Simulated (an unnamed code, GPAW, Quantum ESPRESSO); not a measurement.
# Angle-resolved view of monolayer ZrBr, part 4 of 7

Aim: the bands that angle-resolved photoemission would see on monolayer ZrBr, and the vacuum level.

unnamed code, Quantum ESPRESSO 7.5 and GPAW 26.7.0; DFT, LDA, plane-wave PAW, default files, scalar-relativistic (the session's first sound run).

So far. Step 2 (The crystal that the slab is cut from): At the Fermi level the DOS is 1.13 states/eV a cell, and on the broadened curves Zr 4d holds 91 % of the total there. Step 4 (Bands by layer): The largest force component on a free atom is 0.114 eV/Å. The relaxation held a dispersion term that this run leaves out, so the two needn't agree; the term doesn't enter the levels. At the Fermi level the DOS is 1.10 states/eV a cell, and on the broadened curves Zr 4d holds 93 % of the total there.

## (5) Quantum ESPRESSO: self-consistent run

This step: DFT, LDA, plane waves, ultrasoft GBRV pseudopotentials, scalar-relativistic (Quantum ESPRESSO 7.5).

The main run's cell is run in Quantum ESPRESSO, with other potentials, to see which digits hang on the program.

The input, scf.in:

```
&control
  calculation = 'scf'
  prefix = 'pes'
  outdir = './tmp'
  pseudo_dir = './pp'
  tprnfor = .true.
/
&system
  ibrav = 0
  nat = 4
  ntyp = 2
  ecutwfc = 40.0
  ecutrho = 200.0
  occupations = 'smearing'
  nbnd = 27
  smearing = 'fd'
  degauss = 0.00147
/
&electrons
  conv_thr = 2.4e-08
  mixing_beta = 0.3
  electron_maxstep = 120
  mixing_mode = 'local-TF'
/
ATOMIC_SPECIES
Br 79.9040 br_lda_v1.4.uspp.F.UPF
Zr 91.2240 zr_lda_v1.uspp.F.UPF
CELL_PARAMETERS angstrom
 3.503100000 0.000000000 0.000000000
 -1.751550000 3.033773592 0.000000000
 0.000000000 0.000000000 21.080178600
ATOMIC_POSITIONS crystal
Br 0.333333333 0.666666667 0.640633478
Zr 0.000000000 0.000000000 0.554433702
Zr 0.666666667 0.333333333 0.445566298
Br 0.333333333 0.666666667 0.359366522
K_POINTS automatic
12 12 1 0 0 0
```

Command:

```
OMP_NUM_THREADS=1 mpirun -n 4 pw.x -nk 4 -in scf.in > scf.out
```

The log of the run:

```text
Program PWSCF v.7.5 starts

     This program is part of the open-source Quantum ESPRESSO suite
     for quantum simulation of materials; please cite
         "P. Giannozzi et al., J. Phys.:Condens. Matter 21 395502 (2009);
         "P. Giannozzi et al., J. Phys.:Condens. Matter 29 465901 (2017);
         "P. Giannozzi et al., J. Chem. Phys. 152 154105 (2020);
          URL
     in publications or presentations arising from this work. More details at

     Parallel version (MPI & OpenMP), running on       4 processor cores
     Number of MPI processes:                 4
     Threads/MPI process:                     1

     MPI processes distributed on     1 nodes
     24889 MiB available memory on the printing compute node when the environment starts

     Current dimensions of program PWSCF are:
     Max number of different atomic species (ntypx) = 10
     Max number of k-points (npk) =  40000
     Max angular momentum in pseudopotentials (lmaxx) =  4
     Message from routine setup:
     using ibrav=0 with symmetry is DISCOURAGED, use correct ibrav instead

     K-points division:     npool     =       4
     Subspace diagonalization in iterative solution of the eigenvalue problem:
     a serial algorithm will be used

     G-vector sticks info
     --------------------
     sticks:   dense  smooth     PW     G-vecs:    dense   smooth      PW
     Sum         595     499    151                72161    51755    8687

     Using Slab Decomposition

     bravais-lattice index     =            0
     lattice parameter (alat)  =       6.6199  a.u.
     unit-cell volume          =    1511.8426 (a.u.)^3
     number of atoms/cell      =            4
     number of atomic types    =            2
     number of electrons       =        38.00
     number of Kohn-Sham states=           27
     kinetic-energy cutoff     =      40.0000  Ry
     charge density cutoff     =     200.0000  Ry
     scf convergence threshold =      2.4E-08
     mixing beta               =       0.3000
     number of iterations used =            8  local-TF  mixing
     Exchange-correlation= SLA  PZ   NOGX NOGC
                           (   1   1   0   0   0   0   0)

     celldm(1)=   6.619900  celldm(2)=   0.000000  celldm(3)=   0.000000
     celldm(4)=   0.000000  celldm(5)=   0.000000  celldm(6)=   0.000000

     crystal axes: (cart. coord. in units of alat)
               a(1) = (   1.000000   0.000000   0.000000 )
               a(2) = (  -0.500000   0.866025   0.000000 )
               a(3) = (   0.000000   0.000000   6.017578 )

     reciprocal axes: (cart. coord. in units 2 pi/alat)
               b(1) = (  1.000000  0.577350 -0.000000 )
               b(2) = (  0.000000  1.154701  0.000000 )
               b(3) = (  0.000000 -0.000000  0.166180 )

     PseudoPot. # 1 for Br read from file:
     ./pp/br_lda_v1.4.uspp.F.UPF
     Pseudo is Ultrasoft + core correction, Zval =  7.0
     Generated by new atomic code, or converted to UPF format
     Using radial grid of  879 points,  6 beta functions with:
                l(1) =   0
                l(2) =   0
                l(3) =   1
                l(4) =   1
                l(5) =   2
                l(6) =   2
     Q(r) pseudized with  8 coefficients,  rinner =    1.100   1.100   1.100
                                                       1.100   1.100

     PseudoPot. # 2 for Zr read from file:
     ./pp/zr_lda_v1.uspp.F.UPF
     Pseudo is Ultrasoft + core correction, Zval = 12.0
     Generated by new atomic code, or converted to UPF format
     Using radial grid of  887 points,  6 beta functions with:
                l(1) =   0
                l(2) =   0
                l(3) =   1
                l(4) =   1
                l(5) =   2
                l(6) =   2
     Q(r) pseudized with  6 coefficients,  rinner =    1.200   1.200   1.200
                                                       1.200   1.200

     atomic species   valence    mass     pseudopotential
     Br                7.00    79.90400     Br( 1.00)
     Zr               12.00    91.22400     Zr( 1.00)

     12 Sym. Ops., with inversion, found ( 6 have fractional translation)

   Cartesian axes

     site n.     atom                  positions (alat units)
         1        Br     tau(   1) = (  -0.0000000   0.5773503   3.8550621  )
         2        Zr     tau(   2) = (   0.0000000   0.0000000   3.3363482  )
         3        Zr     tau(   3) = (   0.5000000   0.2886751   2.6812301  )
         4        Br     tau(   4) = (  -0.0000000   0.5773503   2.1625162  )

     number of k points=    19  Fermi-Dirac smearing, width (Ry)=  0.0015
                       cart. coord. in units 2pi/alat
        k(    1) = (   0.0000000   0.0000000   0.0000000), wk =   0.0138889
        k(    2) = (   0.0000000   0.0962250   0.0000000), wk =   0.0833333
        k(    3) = (   0.0000000   0.1924501   0.0000000), wk =   0.0833333
        k(    4) = (   0.0000000   0.2886751   0.0000000), wk =   0.0833333
        k(    5) = (   0.0000000   0.3849002   0.0000000), wk =   0.0833333
        k(    6) = (   0.0000000   0.4811252   0.0000000), wk =   0.0833333
        k(    7) = (   0.0000000  -0.5773503   0.0000000), wk =   0.0416667
        k(    8) = (   0.0833333   0.1443376   0.0000000), wk =   0.0833333
        k(    9) = (   0.0833333   0.2405626   0.0000000), wk =   0.1666667
        k(   10) = (   0.0833333   0.3367877   0.0000000), wk =   0.1666667
        k(   11) = (   0.0833333   0.4330127   0.0000000), wk =   0.1666667
        k(   12) = (   0.0833333   0.5292377   0.0000000), wk =   0.1666667
        k(   13) = (   0.1666667   0.2886751   0.0000000), wk =   0.0833333
        k(   14) = (   0.1666667   0.3849002   0.0000000), wk =   0.1666667
        k(   15) = (   0.1666667   0.4811252   0.0000000), wk =   0.1666667
        k(   16) = (   0.1666667   0.5773503   0.0000000), wk =   0.0833333
        k(   17) = (   0.2500000   0.4330127   0.0000000), wk =   0.0833333
        k(   18) = (   0.2500000   0.5292377   0.0000000), wk =   0.1666667
        k(   19) = (   0.3333333   0.5773503   0.0000000), wk =   0.0277778

     Dense  grid:    72161 G-vectors     FFT dimensions: (  30,  30, 180)

     Smooth grid:    51755 G-vectors     FFT dimensions: (  27,  27, 162)

     Initial potential from superposition of free atoms

     starting charge      37.9964, renormalised to      38.0000

     negative rho (up, down):  1.201E-01 0.000E+00
     Starting wfcs are   34 randomized atomic wfcs

[...]
estimated scf accuracy    <       0.00142154 Ry

     iteration #  8     ecut=    40.00 Ry     beta= 0.30
     Davidson diagonalization with overlap
     ethr =  3.74E-06,  avg # of iterations =  1.3

     negative rho (up, down):  1.314E-01 0.000E+00

     total energy              =    -292.01198898 Ry
     estimated scf accuracy    <       0.00115624 Ry

     iteration #  9     ecut=    40.00 Ry     beta= 0.30
     Davidson diagonalization with overlap
     c_bands:  1 eigenvalues not converged
     ethr =  3.04E-06,  avg # of iterations =  5.8

     negative rho (up, down):  1.288E-01 0.000E+00

     total energy              =    -292.01211365 Ry
     estimated scf accuracy    <       0.00065985 Ry

     iteration # 10     ecut=    40.00 Ry     beta= 0.30
     Davidson diagonalization with overlap
     ethr =  1.74E-06,  avg # of iterations =  3.1

     negative rho (up, down):  1.238E-01 0.000E+00

     total energy              =    -292.01203357 Ry
     estimated scf accuracy    <       0.00034735 Ry

     iteration # 11     ecut=    40.00 Ry     beta= 0.30
     Davidson diagonalization with overlap
     ethr =  9.14E-07,  avg # of iterations =  4.7

     negative rho (up, down):  1.234E-01 0.000E+00

     total energy              =    -292.01208221 Ry
     estimated scf accuracy    <       0.00001256 Ry

     iteration # 12     ecut=    40.00 Ry     beta= 0.30
     Davidson diagonalization with overlap
     ethr =  3.31E-08,  avg # of iterations =  1.5

     negative rho (up, down):  1.226E-01 0.000E+00

     total energy              =    -292.01208413 Ry
     estimated scf accuracy    <       0.00000372 Ry

     iteration # 13     ecut=    40.00 Ry     beta= 0.30
     Davidson diagonalization with overlap
     ethr =  9.78E-09,  avg # of iterations =  3.3

     negative rho (up, down):  1.226E-01 0.000E+00

     total energy              =    -292.01208470 Ry
     estimated scf accuracy    <       0.00000006 Ry

     iteration # 14     ecut=    40.00 Ry     beta= 0.30
     Davidson diagonalization with overlap
     ethr =  1.48E-10,  avg # of iterations =  2.7

     negative rho (up, down):  1.226E-01 0.000E+00

     End of self-consistent calculation

          k = 0.0000 0.0000 0.0000 (  6525 PWs)   bands (ev):

   -46.9247 -46.8100 -25.3640 -24.8335 -24.8335 -24.8146 -24.6912 -24.6912
   -15.0228 -14.9870  -4.1175  -3.7202  -1.3805  -1.3805  -1.2557  -1.2557
     0.2011   0.7130   2.5616   2.5616   3.1696   3.2551   3.2551   4.0944
     4.0944   5.6987   5.6988

          k = 0.0000 0.0962 0.0000 (  6505 PWs)   bands (ev):

   -46.9208 -46.8096 -25.3535 -24.9041 -24.8422 -24.7704 -24.7137 -24.6935
   -14.9819 -14.9514  -4.0221  -3.6627  -1.6685  -1.6333  -1.4304  -1.3032
     0.3124   0.7396   2.3437   2.5690   3.2222   3.2754   3.3600   4.0270
     4.2127   5.2209   5.5380

          k = 0.0000 0.1925 0.0000 (  6489 PWs)   bands (ev):

   -46.9098 -46.8087 -25.3260 -25.0013 -24.8651 -24.7831 -24.7352 -24.7002
   -14.8692 -14.8511  -3.7673  -3.5162  -2.4636  -2.3029  -1.5620  -1.4411
     0.4339   0.7760   1.9401   2.6762   3.1589   3.4026   3.6202   3.9930
     4.5176   5.3132   5.8916

          k = 0.0000 0.2887 0.0000 (  6456 PWs)   bands (ev):

   -46.8939 -46.8084 -25.2936 -25.1036 -24.8951 -24.8523 -24.7351 -24.7107
   -14.7143 -14.7038  -3.4708  -3.3682  -3.2985  -3.0284  -1.7373  -1.6327
     0.4751   0.7983   1.6009   2.9057   2.9534   3.7487   4.0258   4.1260
     4.9117   5.8336   6.0521

          k = 0.0000 0.3849 0.0000 (  6430 PWs)   bands (ev):

   -46.8761 -46.8099 -25.2756 -25.1944 -24.9239 -24.8954 -24.7552 -24.7220
   -14.5575 -14.5431  -4.0018  -3.8781  -3.1664  -3.0809  -1.9130  -1.8147
     0.4120   0.8723   1.4724   2.7210   3.1362   4.3401   4.5849   4.6012
     5.3425   6.1898   6.2856

          k = 0.0000 0.4811 0.0000 (  6446 PWs)   bands (ev):

   -46.8606 -46.8134 -25.2792 -25.2572 -24.9444 -24.8905 -24.7912 -24.7308
[...]
5.6938   6.2393   6.2795

          k = 0.0000-0.5774 0.0000 (  6450 PWs)   bands (ev):

[...]
5.7427   6.1650   6.3269

          k = 0.0833 0.1443 0.0000 (  6509 PWs)   bands (ev):

[...]
4.4019   5.3624   5.6054

          k = 0.0833 0.2406 0.0000 (  6472 PWs)   bands (ev):

[...]
4.7381   5.6277   5.8870

          k = 0.0833 0.3368 0.0000 (  6453 PWs)   bands (ev):

[...]
5.2537   5.8422   6.3254

          k = 0.0833 0.4330 0.0000 (  6449 PWs)   bands (ev):

[...]
5.7697   6.0874   6.4608

          k = 0.0833 0.5292 0.0000 (  6454 PWs)   bands (ev):

[...]
5.8726   6.2204   6.4588

          k = 0.1667 0.2887 0.0000 (  6449 PWs)   bands (ev):

[...]
5.2510   5.6142   6.3484

          k = 0.1667 0.3849 0.0000 (  6465 PWs)   bands (ev):

[...]
5.7922   5.8781   6.6637

          k = 0.1667 0.4811 0.0000 (  6453 PWs)   bands (ev):

[...]
5.9213   6.1904   6.9765

          k = 0.1667 0.5774 0.0000 (  6456 PWs)   bands (ev):

[...]
5.8271   6.3580   7.3117

          k = 0.2500 0.4330 0.0000 (  6457 PWs)   bands (ev):

[...]
-14.3847 -14.3837  -4.0766  -4.0456  -2.9754  -2.9523  -2.9035  -2.7809
     0.5994   1.1471   1.3214   3.3887   3.7307   3.8905   4.1244   5.8318
     5.9373   6.1625   7.2156

          k = 0.2500 0.5292 0.0000 (  6445 PWs)   bands (ev):

   -46.8417 -46.8220 -25.2351 -25.2135 -25.1151 -24.8760 -24.7976 -24.7725
   -14.3237 -14.3183  -4.1236  -4.0866  -3.2732  -3.1927  -2.8472  -2.8026
     0.5727   1.2799   1.4060   3.4009   3.6461   4.3375   4.6833   5.3623
     5.7031   6.6016   7.3222

          k = 0.3333 0.5774 0.0000 (  6444 PWs)   bands (ev):

   -46.8308 -46.8308 -25.2062 -25.2062 -25.1572 -24.8940 -24.7852 -24.7852
   -14.3021 -14.2934  -3.8887  -3.8887  -3.6064  -3.6064  -2.8379  -2.7648
     0.6051   1.3776   1.3776   3.6354   3.6354   4.5219   4.8507   5.1399
     5.1399   6.8973   7.5019

     the Fermi energy is     2.4893 ev

!    total energy              =    -292.01208471 Ry
     estimated scf accuracy    <       0.00000002 Ry
     smearing contrib. (-TS)   =      -0.00006421 Ry
     internal energy E=F+TS    =    -292.01202050 Ry

     The total energy is F=E-TS. E is the sum of the following terms:
     one-electron contribution =   -1415.25031941 Ry
     hartree contribution      =     710.70686834 Ry
     xc contribution           =     -87.14920350 Ry
     ewald contribution        =     499.68063407 Ry

     convergence has been achieved in  14 iterations

     negative rho (up, down):  1.226E-01 0.000E+00

     Forces acting on atoms (cartesian axes, Ry/au):

     atom    1 type  1   force =     0.00000000    0.00000000    0.00502528
     atom    2 type  2   force =     0.00000000    0.00000000   -0.00312653
     atom    3 type  2   force =     0.00000000    0.00000000    0.00312653
     atom    4 type  1   force =     0.00000000   -0.00000000   -0.00502528

     Total force =     0.008370     Total SCF correction =     0.000211

     XML data file, charge density, pseudopotentials, collected wavefunctions

     Called by init_run:

     Called by electrons:

     Called by c_bands:

     Called by *egterg:

     Called by h_psi:

     General routines

     Parallel routines

=------------------------------------------------------------------------------=
   JOB DONE.
=------------------------------------------------------------------------------=
```

Hardware: 4 MPI ranks of Arm Neoverse V2, shared host.

Numbers from this step:

* free energy: -3973.0268 eV
* Fermi energy: 2.489 eV

## (6) Quantum ESPRESSO: planar potential

pp.x writes the bare plus Hartree potential and average.x takes its planar mean, whose flat part in the vacuum is the vacuum level.

The input, pp.in:

```
&inputpp
  prefix = 'pes'
  outdir = './tmp'
  filplot = 'v.dat'
  plot_num = 11
/
```

The input, average.in:

```
1
v.dat
1.0
400
3
3.779
```

Command:

```
OMP_NUM_THREADS=1 pp.x -in pp.in > pp.out
OMP_NUM_THREADS=1 average.x < average.in > average.out
```

The log of the run:

```text
[banner, memory and clock lines left out]
Program POST-PROC v.7.5 starts

          URL

     ./tmp/pes.save/

     IMPORTANT: XC functional enforced from input :
     Exchange-correlation= PZ
                           (   1   1   0   0   0   0   0)
     Any further DFT definition will be discarded
     Please, verify this is what you really want

     G-vector sticks info

     negative rho (up, down):  1.226E-01 0.000E+00

     Calling punch_plot, plot_num =  11
     Writing data to file  v.dat
     Message from routine chdens:
     namelist plot not found or invalid, exiting
```

This step gave:

```
work function, upper face : 3.690 eV
work function, lower face : 3.690 eV
```

The planar mean, electrostatic potential oscillates, so the rows of the table below give means over windows of 1 Å about each position, cut where the curve ends. Its maxima inside the range that stand out by 2 % of the span (Å: eV): 7.6: 6.24, 8.4: -4.52, 10.5: -1.06, 12.6: -4.52, 13.5: 6.24. Its minima: 7.0: -3.12, 8.2: -5.48, 9.4: -22.4, 11.7: -22.4, 12.9: -5.48, 14.1: -3.12.

From the Fermi level. The planar mean, electrostatic potential by z; means over each step:

```
z (Å)  planar mean, electrostatic potential (eV)
    0                                       3.69
    1                                       3.69
    2                                       3.69
    3                                       3.69
    4                                       3.69
    5                                       3.67
    6                                       3.18
    7                                      0.285
    8                                     -0.930
    9                                      -14.7
   10                                      -9.30
   11                                      -7.71
   12                                      -16.0
   13                                      -1.83
   14                                      0.634
   15                                       3.03
   16                                       3.66
   17                                       3.69
   18                                       3.69
   19                                       3.69
   20                                       3.69
   21                                       3.69
```

[end of part 4 of 7]

[Logs are printed without paths, hosts, clocks, repeated set-up lines and the standing remarks that a program may print on its own settings, such as how far it seeks lower states.]

[Hosts, paths, dates, database ids (printed as entryN), source tags and the programs' standing remarks are cut or masked in the printed files.]

[Maps of the electrostatic potential energy from the unnamed code leave out the sawtooth potential of an applied field or a dipole correction, so their vacuum need not be flat; work functions include it.]
